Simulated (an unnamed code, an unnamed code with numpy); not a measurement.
# ZnBr2: the band gap under zero-point and thermal motion, part 6 of 6

How does the gap of ZnBr2 change when the atoms vibrate? The cell was relaxed beforehand at this level; its volume lies 17.0 % under that of the starting entry.

unnamed code; DFT PBEsol, scalar-relativistic, plane waves, PAW; PAW set soft_1.

So far, gap on the ground-state mesh (eV): step 2 (tight relaxation) 3.20; step 3 (curvature at the band edges) 3.20; step 5 (phonons) 3.21; step 10 (another volume, V/V0 0.985) 3.20. Also highest frequency (cm⁻¹): step 5 205; step 12 (V/V0 0.985) 200.

### Step 13. Another volume, V/V0 1.015

A slightly different volume, for the modes' and the gap's change with it.

The cell differs from the one that the last finished run ended in (a 3.712 → 3.734 Å, b 3.712 → 3.734 Å, c 6.791 → 6.909 Å).

Input file input.yaml:

```yaml
crystal:
  lattice:
    - [3.2271008117, -1.8669244235, -0.2081418522]
    - [3.2271008117, 1.8669244235, -0.2081418522]
    - [-1.7253691079, 0.0, 6.6899341047]
  atoms:
    - { symbol: Zn, position: [0.0, 0.0, 0.0] }
    - { symbol: Br, position: [0.2585673126, 0.2585673126, 0.7752498159] }
    - { symbol: Br, position: [0.7414326874, 0.7414326874, 0.2247501841] }
kpoints:
  mp_grid: { grid: [9, 9, 4] }
hamiltonian:
  xc: pbesol
  pseudopotentials: { kind: paw, paw: { folder: soft_1 }, xc_functional: pbe }
scf:
  occupations: { method: fixed }
output:
  forces: true
  stress: true
  eigenvalues: true
relax:
  adjacent_minimum: "off"
  f_tol: 0.001
  max_steps: 60
  cell: { stress_tol: 0.01, fix: [volume] }
```

Command:

```console
dft run input.yaml --threads 4 --pin off --max-ram 10240MiB --backend cpu --events-out ev --progress --plain --runs-dir out
```

Numbers of over 12 decimals in the logs are rounded to 6 here.

What it wrote:

```text
[...]
Crystal: 3 atoms, lattice volume = 79.269 Å³
Basis set: ecut = 420 eV, 1551 PW (Γ), exchange–correlation on 50×50×96 points (8 copies of the dense FFT grid, shifted against one another)
Bands: 17, of which v1, the nominal top of the filled ones, is band 13 counted from 1 (12 counted from 0)
Symmetry: 4 space group operations
[...]
k-points: 95 of 324
[...]
--- Relaxed structure (5 steps of the walk, 5 accepted, 1 SCFs on fresh bases) ---
[...]
cell:  # Å, volume = 79.2695 Å³
    - [3.212681, -1.858705, -0.207471]
    - [3.212681, 1.858705, -0.207471]
    - [-1.712524, 4.292516578429258e-18, 6.747994]
  atoms:
    - { symbol: Zn, position: [0, 0, 1.7508458356747508e-19] }
    - { symbol: Br, position: [0.259537, 0.259537, 0.778360] }
    - { symbol: Br, position: [0.740463, 0.740463, 0.221640] }
[key lines of the parts left out:]
SCF converged after 8 iterations
Free energy (F): -8756.316344 eV
Fermi energy:    3.089389 eV
P = ⅓ Tr σ = -0.0681 GPa (-0.681 kbar)
```

Run time: 13 s. Hardware: 4 threads of Arm Neoverse V1, shared host; peak memory 0.45 GiB; 51 s of CPU time.

Relaxation path:

```
step  energy less that of the first step (eV)  largest force component (eV/Å)  pressure (GPa)  volume (Å³)
   1                                   0.0000                          0.0980           -0.67        79.27
   2                                  -0.0013                          0.0636            0.02        79.27
   3                                  -0.0021                          0.0035           -0.14        79.27
   4                                  -0.0022                          0.0031           -0.10        79.27
   5                                  -0.0022                          0.0000           -0.07        79.27
  6*                                  -0.0022                          0.0000           -0.07        79.27
```

Relaxation steps marked * repeat the geometry before them on a plane-wave basis chosen anew for their cell, so energy and pressure can jump there.

Forces are held to the 4 operations that the run works with; a distortion that breaks them can't arise in this run.

```
     cell as run  before   after  change
           a (Å)   3.734   3.717  -0.4 %
           b (Å)   3.734   3.717  -0.4 %
           c (Å)   6.909   6.962  +0.8 %
           α (°)  105.65  105.47  -0.2 %
           β (°)  105.65  105.47  -0.2 %
volume (Å³/atom)   26.42   26.42  -0.0 %
```

The atoms that moved most (Å, as changes of fractional coordinates times the final cell):

```
atom      dx     dy      dz  length
 Br2   0.001  0.000   0.021   0.021
 Br3  -0.001  0.000  -0.021   0.021
```

The relaxed structure:

```xyz
3
Lattice="3.2127 -1.8587 -0.2075 3.2127 1.8587 -0.2075 -1.7125 0.0000 6.7480" Properties=species:S:1:pos:R:3 pbc="T T T"
Zn    0.0000    0.0000    0.0000
Br    0.3347    0.0000    5.1447
Br    4.3782    0.0000    1.1884
```

Numbers from this step:

```
free energy                         : -8756.3163 eV
pressure                            : -0.06807 GPa
volume per atom                     : 26.42 Å³/atom
gap on the ground-state mesh        : 3.229 eV
direct gap on the ground-state mesh : 3.295 eV
```

The relaxation ends with a largest force component of 3.0e-5 eV/Å.

### Step 14. Band edges at this volume, V/V0 1.015

Input file input.yaml:

```yaml
crystal:
  lattice:
    - [3.2126814343, -1.858704734, -0.2074708109]
    - [3.2126814343, 1.858704734, -0.2074708109]
    - [-1.7125239649, 0.0, 6.7479935512]
  atoms:
    - { symbol: Zn, position: [0.0, 0.0, 0.0] }
    - { symbol: Br, position: [0.2595373449, 0.2595373449, 0.7783597582] }
    - { symbol: Br, position: [0.7404626551, 0.7404626551, 0.2216402418] }
kpoints:
  mp_grid: { grid: [9, 9, 4] }
hamiltonian:
  xc: pbesol
  pseudopotentials: { kind: paw, paw: { folder: soft_1 }, xc_functional: pbe }
scf:
  occupations: { method: gaussian, width: 0.01 }
  n_extra_bands: 9
output:
  eigenvalues: true
  eigenstates:
    kpoints: [[-0.122156582, -0.122156582, -0.312728179], [0.5, 0.5, 0.0]]
checkpoint:
  read: start.run
  write: ck
  compress: false
  write_wavefunctions: false
  write_every: 100000
```

What it wrote:

```text
[...]
Crystal: 3 atoms, lattice volume = 79.269 Å³
Basis set: ecut = 420 eV, 1541 PW (Γ)
Bands: 22, of which v1, the nominal top of the filled ones, is band 13 counted from 1 (12 counted from 0)
Symmetry: 4 space group operations
[...]
k-points: 95 of 324
[...]
--- Band table (eV; the first three rows and the last of 95) ---
  k-point 0: bands = [... 9 lower, 2.7557, 2.7558, 3.0235, 3.0237, 6.3185, 8.4973, 10.9399, 10.9400, ... 5 higher]
  k-point 1: bands = [... 9 lower, 2.7344, 2.7344, 3.0433, 3.0433, 6.8140, 8.5022, 10.9794, 10.9794, ... 5 higher]
  k-point 2: bands = [... 9 lower, 2.7154, 2.7156, 3.0605, 3.0606, 7.3009, 8.4844, 11.0207, 11.0207, ... 5 higher]
  k-point 94: bands = [... 9 lower, 1.0834, 1.1641, 2.4105, 2.5680, 7.0564, 10.0671, 11.1505, 11.4306, ... 5 higher]
[key lines of the parts left out:]
SCF converged after 3 iterations
Free energy (F): -8756.316352 eV
Fermi energy:    4.703951 eV
```

Wall time 2.2 s (4 threads); peak memory 0.43 GiB; 7.7 s of CPU time.

Numbers from this step:

```
free energy : -8756.3164 eV
```

### Step 15. Phonons, V/V0 1.015

input.yaml, the sections that differ from step 14:

```yaml
scf:
  occupations: { method: fixed }
output:
  eigenvalues: true
phonons:
  method: dfpt
  qmesh: [3, 3, 1]
  temperatures: { t_max: 1000, t_step: 50 }
  qpath:
    path:
      - [[0.0, 0.0, 0.0], [-0.34206316, 0.34206316, 0.0]]
      - [[-0.65793684, -0.34206316, 0.0], [-0.5, -0.5, 0.0], [0.0, 0.0, 0.0], [-0.5, -0.5, 0.5], [-0.6841562, -0.3158438, 0.5]]
      - [[-0.3158438, 0.3158438, 0.5], [0.0, 0.0, 0.5], [0.0, 0.0, 0.0]]
      - [[-0.5, 0.0, 0.5], [0.0, 0.0, 0.0], [-0.5, 0.0, 0.0]]
    npoints: 10
# crystal, kpoints, hamiltonian: as in step 14
# checkpoint: removed
```

What it wrote:

```text
[...]
Crystal: 3 atoms, lattice volume = 79.269 Å³
Basis set: ecut = 420 eV, 1541 PW (Γ), exchange–correlation on 50×50×96 points (8 copies of the dense FFT grid, shifted against one another)
Bands: 17, of which v1, the nominal top of the filled ones, is band 13 counted from 1 (12 counted from 0)
Symmetry: 4 space group operations
k-points: 95 of 324
[...]
k-point 94: bands = [... 9 lower, 1.0834, 1.1640, 2.4105, 2.5679, 7.0564, 10.0671, 11.1505, 11.4306]
[...]
ASR residual: 6.007e-5 → 0.000e0 eV/Å²; symmetrization residual: 4.493e-6 eV/Å²
  ASR residual per site (eV/Å²): 6.01e-5 1.02e-5 1.02e-5
  Γ frequencies (cm⁻¹): 0.00 0.00 0.00 72.58 72.59 109.10 109.11 156.45 200.42
--- Phonons (arbitrary-q DFPT): 4 irreducible q on the 3×3×1 mesh ---
[...]
interpolated dispersion: 94 rows × 9 modes
[...]
[key lines of the parts left out:]
SCF converged after 13 iterations
Free energy (F): -8756.316344 eV
Fermi energy:    3.089389 eV
```

Run time: 2.6 min. Hardware: 4 threads; peak memory 1.3 GiB; 10 min of CPU time.

### Step 16. Thermal expansion and the gap

Mode Grüneisen parameters and the bulk modulus give the expansion, and the volume potential turns it into a shift of the gap.

This step: DFT PBEsol, scalar-relativistic, plane waves, PAW; PAW set soft_1 (unnamed code with numpy post-processing).

Numbers from this step:

| Property | Result |
| --- | --- |
| bulk modulus | 5.7 GPa |
| mean Grüneisen | 0.256 |
| volume deformation potential of the gap | 2.01 eV |

Modes matched by rank; isotropic. Lattice part, by row:

```
T (K)  dV/V from the static cell (%)  volume expansion (1e-6/K)  gap shift (meV)
    0                          0.489                          -              9.8
  100                          0.839                       59.1             16.9
  200                          1.484                       67.5             29.8
  300                           2.17                       69.3             43.6
  400                          2.866                       69.9             57.6
  600                           4.27                       70.4             85.8
  800                           5.68                       70.6            114.2
```

### Step 17. Outcome

| Item | Value |
| --- | --- |
| gap shift at 0 K, 3×3×1 cells (27 atoms) | -31 meV ± 5 |
| shift by zero-point expansion | 10 meV |
| further shift by expansion from 0 to 300 K | 34 meV |

In words: Zero-point motion shifts the gap of ZnBr2 by about -31 meV in a supercell of 27 atoms. No trend with temperature is given: the rows above 0 K of cells under 30 atoms are left out as a rule. The crystal is polar: long-wave LO modes that the supercell lacks would add about -142 meV at 0 K by a Fröhlich model. The method is adiabatic and samples the harmonic distribution with a few configurations. The expansion comes from force constants on a 3×3×1 mesh, too coarse for the soft acoustic modes that set it at low temperature. Spin–orbit coupling is left out, which can shift and split bands of the heavier elements. The PAW files were made for PBE, whichever functional acts on the valence electrons. The relaxation ended in space group R-3m.

[Launcher and loader lines and one remark on files are left out of these logs.]

[Logs are printed without paths, hosts, clocks, repeated set-up lines and the standing remarks that a program may print on its own settings, such as how far it seeks lower states.]

[Hosts, paths, dates, database ids (printed as entryN), source tags and the programs' standing remarks are cut or masked in the printed files.]
